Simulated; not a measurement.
In doubt: the elements are of a kind flagged for part-filled d or f shells, though by formal charges that shell is empty here, so the flag may not apply.

Consider VAg3O4 (C2/c).

Symmetry: C2/c, No. 15, monoclinic system. The conventional cell has a = 10.177 Å, b = 4.979 Å, c = 10.215 Å, α = 90.00°, β = 115.69°, γ = 90.00°. Nearest to V lie 4 O at 1.71 to 1.74 Å. Ag has 4 O at 2.17 to 2.51 Å nearest. Nearest to Ag lie 4 O at 2.36 to 2.38 Å. Nearest to O lie 1 V at 1.74 Å and 3 Ag at 2.17 to 2.45 Å. O has 1 V at 1.71 Å and 3 Ag at 2.20 to 2.51 Å nearest. Farther neighbours and most contacts between anions are not listed.

```xyz
16
Lattice="5.0884 -2.4893 0.0000 5.0884 2.4893 0.0000 -4.4279 0.0000 9.2053" Properties=species:S:1:pos:R:3 pbc="T T T"
V     3.9814   -0.1800    2.3013
V     1.7675    0.1800    6.9040
Ag    0.8661    0.2033    3.7034
Ag    7.0967    0.2033    0.8993
Ag    4.8827   -0.2033    5.5019
Ag   -1.3478   -0.2033    8.3061
Ag    0.0000    0.0000    0.0000
Ag   -2.2139    0.0000    4.6027
O     5.3614   -1.1755    1.9398
O     2.6014   -1.1755    2.6628
O     0.3874    1.1755    7.2655
O     3.1475    1.1755    6.5425
O     3.6814    0.8250    0.9454
O     4.2814    0.8250    3.6573
O     2.0675   -0.8250    8.2600
O     1.4674   -0.8250    5.5481
```

The cell and positions come from the Crystallography Open Database and are kept as given unless a step says otherwise. PAW set soft_2, made with PBE.

Gaps computed with an electronic-structure code without a self-energy: LDA 0.81 eV, LDA+SOC 0.81 eV, HSE06 2.07 eV and PBE0 2.80 eV. The mean ε∞ by LDA perturbation theory is 6.69.

Question: Estimate the G0W0@LDA gap with 4×4×2 mesh, 972 empty bands, screening to 150 eV, default PAW files.

About 1.64 eV: on its mesh the run moves the gap from 0.86 eV by +0.82 eV, and the mesh misses the edges by 0.04 eV. Among the scalar-relativistic levels given, HSE06 is nearest (+0.43 eV). One-shot corrections scale roughly with one over ε∞, here 0.15. Bands and cutoff are finite, so the gap is not at the basis limit. The miss can reach some tenths of an eV and take either sign; the mesh is an error of its own. The 4×4×2 mesh is coarse for this cell (its supercell is 20 Å along the shortest edge). The RPA ε∞ on it, from the LDA start, is 6.25, 6.27 and 7.20; such meshes misread the long-range screening, most where the gap is narrow. The runs have no spin polarisation. For a closed low-spin shell that is the natural state; where a d or f shell is open it is a constraint, and the gap is then not the crystal's own. A d shell, filled or nearly so, lies near the gap. One-shot GW converges very slowly in bands there, not always from below, and on a semilocal start the gap tends to come out low; starts rich in exact exchange can overshoot instead. With d states at the gap, one-shot GW leans hard on its start. The many-body steps are scalar-relativistic: spin-orbit coupling is not in them.

Measured cost of this study's runs, whether or not they are used above (VAg3O4, 16 atoms, cutoff 420 eV), all on 1 × NVIDIA GB200 (shared by up to 2 runs) with 24 threads of Arm Neoverse V2, shared host:

| run | level | k-mesh | empty bands | screening cutoff | frequencies | wall time |
| --- | --- | --- | --- | --- | --- | --- |
| SCF and bands | LDA | 6×6×4 | – | – | – | 2.9 s |
| G0W0 | LDA | 4×4×2 | 972 | 150 eV | contour deformation | 55 s |
| SCF and bands | HSE06 | 4×4×2 | – | – | – | 19 s |
| SCF and bands | LDA, spin-orbit | 6×6×4 | – | – | – | 6.7 s |
| dielectric response | LDA | 6×6×2 | – | – | – | 21 s |
| SCF and bands | PBE0 | 4×4×2 | – | – | – | 20 s |

[Paths, hosts, dates, memory and timing lines, banners, echoed tables and standing remarks are left out of the program output.]

[Logs are printed without paths, hosts, clocks, repeated set-up lines and the standing remarks that a program may print on its own settings, such as how far it seeks lower states.]

[Runs of the session that timed out or met a known fault of the program may be left out.]

[Cells called generated may have been cut or substituted from an entry of the Crystallography Open Database or the Materials Project.]

[Hosts, paths, dates, database ids (printed as entryN), source tags and the programs' standing remarks are cut or masked in the printed files.]
